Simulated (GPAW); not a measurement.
## Monolayer T-MgBr2: surface electronic structure

How far below the vacuum do the levels of monolayer T-MgBr2 lie, and where along the normal do they sit?

Method: DFT, PBEsol, PAW datasets of GPAW, plane waves, scalar-relativistic, in GPAW 26.7.0.

Most raw output is cut from this account.

### Step 1. Set-up

The cell holds 3 atoms: 2 Br and 1 Mg. Cell: a = 3.810 Å, b = 3.810 Å, c = 18.130 Å, α = 90.0°, β = 90.0°, γ = 120.0°. It derives from MgBr2. How the cell was made: sheets cut from a layered crystal; 1 sheet. Regions: L1, 1 atom (1 Br); L2, 1 atom (1 Mg); L3, 1 atom (1 Br). Vacuum lies along c.

Coordinates:

```xyz
3
Lattice="3.8100 0.0000 0.0000 -1.9050 3.2996 0.0000 0.0000 0.0000 18.1300" Properties=species:S:1:pos:R:3
Br    0.0000    2.1997   10.6300
Mg    0.0000    0.0000    9.0650
Br    1.9050    1.0999    7.5000
```

### Step 2. Relaxation

The cut or typed positions aren't at rest, and spectra shift with geometry, so the relaxation comes first.

Input file run.py:

```python
import json
import numpy as np
from ase import Atoms
from ase.parallel import paropen
from gpaw import GPAW, PW, FermiDirac, Mixer, MixerDif, setup_paths
from ase.constraints import FixAtoms
from ase.optimize import BFGS
from ase.filters import FrechetCellFilter

setup_paths.insert(0, '.')
atoms = Atoms(['Br', 'Mg', 'Br'],
              cell=[[3.81, 0.0, 0.0], [-1.905, 3.299557, 0.0], [0.0, 0.0, 18.13]],
              scaled_positions=[[0.333333, 0.666667, 0.586321], [0.0, 0.0, 0.5], [0.666667, 0.333333, 0.413679]],
              pbc=(True, True, True))
params = dict(mode=PW(420),
              xc='PBEsol',
              kpts={'size': (6, 6, 1), 'gamma': True},
              occupations=FermiDirac(0.02),
              nbands=-8,
              maxiter=200,
              txt='gs.txt',
              mixer=Mixer(0.05, 8, 80))
atoms.calc = calc = GPAW(**params)
opt = BFGS(FrechetCellFilter(atoms, mask=[1, 1, 0, 0, 0, 1]), trajectory='relax.traj', logfile='relax.log')
done = opt.run(fmax=0.03, steps=45)
atoms.get_potential_energy()
ef = calc.get_fermi_level()
nk, ns = len(calc.get_ibz_k_points()), calc.get_number_of_spins()
out = dict(free=atoms.get_potential_energy(force_consistent=True), ef=ef, nel=calc.get_number_of_electrons(), cell=atoms.cell[:], frac=atoms.get_scaled_positions(wrap=False),
           eig=[[calc.get_eigenvalues(k, s) for k in range(nk)] for s in range(ns)], forces=atoms.get_forces(apply_constraint=False), done=bool(done))
out['v'] = calc.get_electrostatic_potential().mean(axis=(0, 1))
with paropen('out.json', 'w') as f:
    json.dump(out, f, default=lambda a: a.tolist())
```

On the command line:

```bash
gpaw-setup -f PBEsol Br > setup.log
gpaw-setup -f PBEsol Mg > setup.log
OMP_NUM_THREADS=1 mpirun -n 4 gpaw python run.py > run.log
```

It took 68 s on 4 MPI ranks of Arm Neoverse V1, shared host.

Relaxation path:

```csv
step,energy less that of the first step (eV),largest force (eV/Å),volume (Å³)
1,0.0000,0.3289,227.92
2,-0.0035,0.2994,227.51
3,-0.0151,0.0161,223.97
4,-0.0159,0.0218,224.50
5,-0.0161,0.0265,224.64
6,-0.0179,0.0303,226.06
7,-0.0184,0.0191,226.41
```

```
cell as run  before  after  change
      a (Å)   3.810  3.797  -0.3 %
      b (Å)   3.810  3.797  -0.3 %
```

The atoms that moved most (Å, along periodic axes as changes of fractional coordinates times the final cell, across vacuum about the mean position):

```
atom     dx     dy      dz  length
 Br3  0.000  0.000   0.050   0.050
 Br1  0.000  0.000  -0.050   0.050
```

The relaxed structure:

```xyz
3
Lattice="3.7974 0.0000 0.0000 -1.8987 3.2886 0.0000 0.0000 0.0000 18.1300" Properties=species:S:1:pos:R:3
Br    0.0000    2.1924   10.5800
Mg    0.0000    0.0000    9.0650
Br    1.8987    1.0962    7.5500
```

This step gave:

| Item | Value |
| --- | --- |
| free energy | -9.962 eV |
| Fermi energy | -2.104 eV |
| gap on the k-mesh | 4.834 eV |
| ionisation potential, upper face | 7.316 eV |
| upper vacuum level less the lowest empty level (Kohn–Sham affinity) | 2.482 eV |
| ionisation potential, lower face | 7.316 eV |

The relaxation ends with a reported largest force of 0.019 eV/Å.

### Step 3. Layer-resolved bands, DOS and potential

The main run: bands along the zone's path, the DOS and the planar potential.

Input file run.py:

```python
import json
import numpy as np
from ase import Atoms
from ase.parallel import paropen
from gpaw import GPAW, PW, FermiDirac, Mixer, MixerDif, setup_paths

setup_paths.insert(0, '.')
atoms = Atoms(['Br', 'Mg', 'Br'],
              cell=[[3.797357, -1.2e-05, 0.0], [-1.898689, 3.288601, 0.0], [0.0, 0.0, 18.13]],
              scaled_positions=[[0.333333, 0.666666, 0.583562], [-0.0, -0.0, 0.5], [0.666667, 0.333334, 0.416438]],
              pbc=(True, True, True))
params = dict(mode=PW(420),
              xc='PBEsol',
              kpts={'size': (12, 12, 1), 'gamma': True},
              occupations=FermiDirac(0.02),
              nbands=-8,
              maxiter=200,
              txt='gs.txt',
              mixer=Mixer(0.05, 8, 80))
atoms.calc = calc = GPAW(**params)
atoms.get_potential_energy()
ef = calc.get_fermi_level()
nk, ns = len(calc.get_ibz_k_points()), calc.get_number_of_spins()
out = dict(free=atoms.get_potential_energy(force_consistent=True), ef=ef, nel=calc.get_number_of_electrons(), cell=atoms.cell[:], frac=atoms.get_scaled_positions(wrap=False),
           eig=[[calc.get_eigenvalues(k, s) for k in range(nk)] for s in range(ns)], forces=atoms.get_forces(apply_constraint=False))
out['v'] = calc.get_electrostatic_potential().mean(axis=(0, 1))
out['site_potential'] = calc.get_atomic_electrostatic_potentials()
dos = calc.dos(shift_fermi_level=False)
e = ef + np.arange(-30, 12, 0.05)
out['e'], out['dos'] = e - ef, dos.raw_dos(e, width=0.12)
kpts = [[0.333333, 0.333333, 0.0], [0.316667, 0.316667, 0.0], [0.3, 0.3, 0.0], [0.283333, 0.283333, 0.0], ..., [0.35, 0.3, 0.0]]  # list cut here
bands = calc.fixed_density(kpts=kpts, symmetry='off', txt='bands.txt', convergence={'bands': -2})
out['band_e'] = [[bands.get_eigenvalues(k, s) for k in range(len(kpts))] for s in range(ns)]
bands.write('bands.gpw', mode='all')
with paropen('out.json', 'w') as f:
    json.dump(out, f, default=lambda a: a.tolist())
```

Run time: 75 s. Hardware: 4 MPI ranks; 5 min of CPU time.

This step gave:

```
free energy  : -9.963 eV
Fermi energy : -1.905 eV
```

A(k,E), total over k along the path and E. Zero: valence-band maximum.

Ten even steps from '0' (0.02 eV⁻¹) to '9' (4.36 eV⁻¹), each cell a mean:
```
000011234445554433222234431000
222222221131112212322121101222
000000002212221122222211122000
000000000121112200000122100000
000000000002220000000000000000
000000000000000000000000000000
000000000000000000000000000000
000000000000000000000000000000
000000000000000000000000000000
000000000000000000000000000000
000000000000000000000000000000
000000000000000000000000000000
000000011245664322110000000000
333334678899999976665555544333
333565434531113444444555544333
233333343100000123233322345332
444333310000000001321000001344
544333222221112222233322233345
122221000111111100012333333321
000000000000000000000001000000
000000000000000000000000000000
000000000000000000000000000000
```
Columns: k along the path (Å⁻¹) from 0 to 2.61; rows upwards: E (eV) from -5.22 to 7.20.

A(k,E), top over k along the path and E. Zero: valence-band maximum.

Ten even steps from '0' (0.01 eV⁻¹) to '9' (1.48 eV⁻¹), each cell a mean:
```
000001224333333332222223321000
111111221121112212211111100111
000000002102221121111100111000
000000000121012100000011100000
000000000001210000000000000000
000000000000000000000000000000
000000000000000000000000000000
000000000000000000000000000000
000000000000000000000000000000
000000000000000000000000000000
000000000000000000000000000000
000000000000000000000000000000
000000012346664322110000000000
333334678899999976655555543333
333465434531113444444455544333
233323343100000022233222244332
443333310000000001221000001344
443332222111111112233222223344
112211000011111000012233322221
000000000000000000000000000000
000000000000000000000000000000
000000000000000000000000000000
```
Columns: k along the path (Å⁻¹) from 0 to 2.61; rows upwards: E (eV) from -5.22 to 7.20.

A(k,E), middle over k along the path and E. Zero: valence-band maximum.

Values in eV⁻¹, 12 rows by 16 columns, each cell a mean:
```
0.284 0.282 0.293 0.281 0.145 0.104 0.055 0.080 0.128 0.203 0.210 0.251 0.306 0.231 0.171 0.279
0.078 0.070 0.047 0.047 0.129 0.111 0.087 0.092 0.140 0.153 0.211 0.234 0.231 0.245 0.178 0.083
0.010 0.010 0.008 0.008 0.010 0.054 0.119 0.093 0.018 0.010 0.014 0.026 0.037 0.022 0.012 0.011
0.005 0.005 0.005 0.004 0.004 0.006 0.008 0.007 0.005 0.005 0.006 0.007 0.008 0.006 0.006 0.005
0.004 0.004 0.004 0.004 0.004 0.004 0.004 0.004 0.004 0.004 0.004 0.005 0.005 0.005 0.004 0.004
0.005 0.005 0.005 0.005 0.006 0.006 0.007 0.007 0.006 0.006 0.006 0.006 0.006 0.006 0.005 0.005
0.014 0.015 0.016 0.019 0.025 0.043 0.068 0.054 0.034 0.024 0.019 0.017 0.016 0.015 0.014 0.014
0.191 0.173 0.170 0.175 0.199 0.251 0.232 0.246 0.228 0.199 0.198 0.200 0.202 0.175 0.176 0.191
0.090 0.164 0.189 0.181 0.134 0.041 0.023 0.027 0.084 0.136 0.130 0.164 0.181 0.211 0.187 0.093
0.342 0.269 0.241 0.232 0.227 0.222 0.215 0.218 0.226 0.236 0.248 0.160 0.128 0.136 0.206 0.338
0.038 0.049 0.039 0.028 0.030 0.040 0.048 0.045 0.034 0.029 0.046 0.111 0.131 0.124 0.086 0.040
0.007 0.007 0.006 0.006 0.006 0.006 0.006 0.006 0.006 0.006 0.006 0.008 0.009 0.008 0.007 0.007
```
Columns: k along the path (Å⁻¹) from 0 to 2.61; rows upwards: E (eV) from -5.22 to 7.20.

Peaks of A(k,E) at the labelled points: for each region the eleven nearest the zero at most, each over 6 % of that point's highest, and the highest may be left out; weight and spread sum the levels within three half widths or 0.3 eV, so near peaks share levels. Peaks of the spectral function, the first 40 of 56 rows:

```csv
point,weight on,E (eV),A (1/eV),weight near the peak,rms spread of levels (eV)
K,total,-2.98,2.506,1,0
K,total,-2.46,4.56,2,0
K,total,-1.86,2.466,1,0
K,total,-0.72,4.322,2,0
K,total,6.4,2.157,1,0
K,top,-2.98,0.725,0.287,0
K,top,-2.46,1.353,0.59,0
K,top,-1.84,0.881,0.367,0
K,top,-0.72,1.362,0.63,0
K,top,6.4,0.482,0.223,0
K,middle,-2.98,0.359,0.143,0
K,middle,-2.46,0.713,0.321,0
K,middle,-1.86,0.119,0.031,0
K,middle,-0.72,0.516,0.239,0
K,middle,6.4,0.826,0.384,0
Γ,total,-3,2.156,1,0
Γ,total,-0.32,5.51,5,0.225
Γ,total,-0.02,5.158,4,0.161
Γ,total,4.84,2.186,1,0
Γ,total,5.96,2.246,1,0
Γ,total,7.12,4.185,2,0.029
Γ,top,-3,0.552,0.255,0
Γ,top,-0.32,1.886,1.71,0.221
Γ,top,-0.02,1.852,1.417,0.161
Γ,top,4.84,0.633,0.289,0
Γ,top,5.96,0.697,0.313,0
Γ,top,7.12,1.072,0.511,0.028
Γ,middle,-3,0.634,0.298,0
Γ,middle,-0.56,0.332,0.256,0.135
Γ,middle,-0.34,0.393,0.343,0.225
Γ,middle,-0.02,0.259,0.229,0.157
Γ,middle,4.84,0.326,0.152,0
Γ,middle,5.96,0.214,0.097,0
Γ,middle,7.12,0.114,0.052,0.026
M,total,-3.46,2.296,1,0
M,total,-2.9,2.317,1,0
M,total,-1.18,3.498,2,0.085
M,total,-0.64,3.207,2,0.106
M,total,-0.5,3.1,2,0.106
M,total,5.44,2.173,1,0
```

From the valence-band maximum. Table of planar mean, electrostatic potential by z:

z (Å), planar mean, electrostatic potential (eV) and a bar from the least value:
```
      0.0        7.3 ##############################
      0.5        7.3 ##############################
      1.0        7.3 ##############################
      1.5        7.3 ##############################
      2.0        7.3 ##############################
      2.5        7.3 ##############################
      3.0        7.3 ##############################
      3.5        7.3 ##############################
      4.0        7.3 ##############################
      4.5        7.3 ##############################
      5.0        7.3 ##############################
      5.5        7.3 ##############################
      6.0        7.0 #############################
      6.5        5.7 ###########################
      7.0        0.0 #################
      7.5       -9.9 
      8.0       -4.2 ##########
      8.5       -0.8 ################
      9.0       -4.0 ##########
      9.5       -1.5 ###############
     10.0       -2.2 ##############
     10.5      -10.0 
     11.0       -2.8 ############
     11.5        4.9 ##########################
     12.0        6.8 #############################
     12.5        7.2 ##############################
     13.0        7.3 ##############################
     13.5        7.3 ##############################
     14.0        7.3 ##############################
     14.5        7.3 ##############################
     15.0        7.3 ##############################
     15.5        7.3 ##############################
     16.0        7.3 ##############################
     16.5        7.3 ##############################
     17.0        7.3 ##############################
     17.5        7.3 ##############################
     18.0        7.3 ##############################
```

The DOS has structure finer than the step of the table below, so its rows give means over 0.5 eV, whole bins alone (the curve runs from -15.0 to 7.93 eV). Peaks (eV: height): -12.97: 9.54, -2.87: 4.96, -1.37: 4.76, -0.47: 9.30, 6.23: 2.81, 6.93: 2.90, 7.43: 5.57.

The DOS by E, zero at the valence-band maximum; means over each step:

E (eV), DOS (states/eV/cell) and a bar:
```
    -14.5       0.00 
    -14.0       0.06 
    -13.5       1.79 ########
    -13.0       6.05 ##########################
    -12.5       0.10 
    -12.0       0.00 
    -11.5       0.00 
    -11.0       0.00 
    -10.5       0.00 
    -10.0       0.00 
     -9.5       0.00 
     -9.0       0.00 
     -8.5       0.00 
     -8.0       0.00 
     -7.5       0.00 
     -7.0       0.00 
     -6.5       0.00 
     -6.0       0.00 
     -5.5       0.00 
     -5.0       0.00 
     -4.5       0.00 
     -4.0       0.00 
     -3.5       0.84 ####
     -3.0       3.67 ################
     -2.5       2.31 ##########
     -2.0       1.48 ######
     -1.5       3.61 ###############
     -1.0       4.00 #################
     -0.5       7.04 ##############################
      0.0       1.06 #####
      0.5       0.00 
      1.0       0.00 
      1.5       0.00 
      2.0       0.00 
      2.5       0.00 
      3.0       0.00 
      3.5       0.00 
      4.0       0.00 
      4.5       0.01 
      5.0       0.18 #
      5.5       0.82 ####
      6.0       1.87 ########
      6.5       1.93 ########
      7.0       2.35 ##########
      7.5       4.03 #################
```

Electrostatic potential energy averaged over the atom's compensation charge by atom:

| atom | electrostatic potential energy averaged over the atom's compensation charge (eV) |
| --- | --- |
| Br1 | -118 |
| Mg2 | -59 |
| Br3 | -118 |

States with weight above 0.08 nearest the zero at K of the zone, within the window kept, -3.5 to 7.3 eV (levels that the program groups as degenerate share a row):

| E (eV) | weight, total | weight, top | weight, middle |
| --- | --- | --- | --- |
| -2.98 | 1.00 | 0.29 | 0.14 |
| -2.46 | 2.00 | 0.59 | 0.32 |
| -1.84 | 1.00 | 0.37 | 0.03 |
| -0.72 | 2.00 | 0.63 | 0.24 |
| 6.39 | 1.00 | 0.22 | 0.38 |

States with weight above 0.08 nearest the zero at Γ of the zone, within the window kept, -3.5 to 7.3 eV (levels that the program groups as degenerate share a row):

| E (eV) | weight, total | weight, top | weight, middle |
| --- | --- | --- | --- |
| -3.00 | 1.00 | 0.26 | 0.30 |
| -0.59 | 1.00 | 0.29 | 0.11 |
| -0.32 | 2.00 | 0.69 | 0.14 |
| 0.00 | 2.00 | 0.73 | 0.09 |
| 4.83 | 1.00 | 0.29 | 0.15 |
| 5.96 | 1.00 | 0.31 | 0.10 |
| 7.09 | 1.00 | 0.18 | 0.01 |
| 7.15 | 1.00 | 0.33 | 0.04 |

States with weight above 0.08 nearest the zero at M of the zone, within the window kept, -3.5 to 7.3 eV (levels that the program groups as degenerate share a row):

```
E (eV)  weight, total  weight, top  weight, middle
 -3.46           1.00         0.29            0.15
 -2.90           1.00         0.31            0.13
 -1.29           1.00         0.30            0.16
 -1.12           1.00         0.32            0.10
 -0.67           1.00         0.29            0.14
 -0.46           1.00         0.37            0.03
  5.44           1.00         0.23            0.28
  6.68           1.00         0.28            0.18
  7.17           1.00         0.27            0.26
```

The largest force component on a free atom is 0.018 eV/Å, so the atoms are at rest for these settings too.

### Step 4. Maps in the surface zone

Analysers record intensity over the zone at fixed energy, so the same weights are taken on a square grid of wave vectors.

Edit run.py of step 3 so:

```diff
@@ -26,7 +26,3 @@
 out['v'] = calc.get_electrostatic_potential().mean(axis=(0, 1))
-out['site_potential'] = calc.get_atomic_electrostatic_potentials()
-dos = calc.dos(shift_fermi_level=False)
-e = ef + np.arange(-30, 12, 0.05)
-out['e'], out['dos'] = e - ef, dos.raw_dos(e, width=0.12)
-kpts = [[0.333333, 0.333333, 0.0], [0.316667, 0.316667, 0.0], [0.3, 0.3, 0.0], [0.283333, 0.283333, 0.0], ..., [0.35, 0.3, 0.0]]  # list cut here
+kpts = [[0.286244, -0.261251, 0.0], [0.357619, -0.296939, 0.0], [0.428995, -0.332627, 0.0], [-0.499629, -0.368315, 0.0], ..., [0.0, 0.0, 0.0]]  # list cut here
 bands = calc.fixed_density(kpts=kpts, symmetry='off', txt='bands.txt', convergence={'bands': -2})
```

Wall time 2.2 min (4 MPI ranks); 8.7 min of CPU time.

### Step 5. Summary of results

| Property | Result |
| --- | --- |
| ionisation potential | 7.32 eV |
| electron affinity (Kohn–Sham) | 2.48 eV |

The valence top of monolayer T-MgBr2 lies 7.32 eV below the vacuum and the lowest empty level 2.48 eV. The gap on the path is direct at Γ. The affinity uses the Kohn–Sham gap, which is too small, so the true affinity is lower and the true ionisation potential usually higher.

[Logs are printed without paths, hosts, clocks, repeated set-up lines and the standing remarks that a program may print on its own settings, such as how far it seeks lower states.]

[Hosts, paths, dates, database ids (printed as entryN), source tags and the programs' standing remarks are cut or masked in the printed files.]

[Maps of the electrostatic potential energy from the unnamed code leave out the sawtooth potential of an applied field or a dipole correction, so their vacuum need not be flat; work functions include it.]
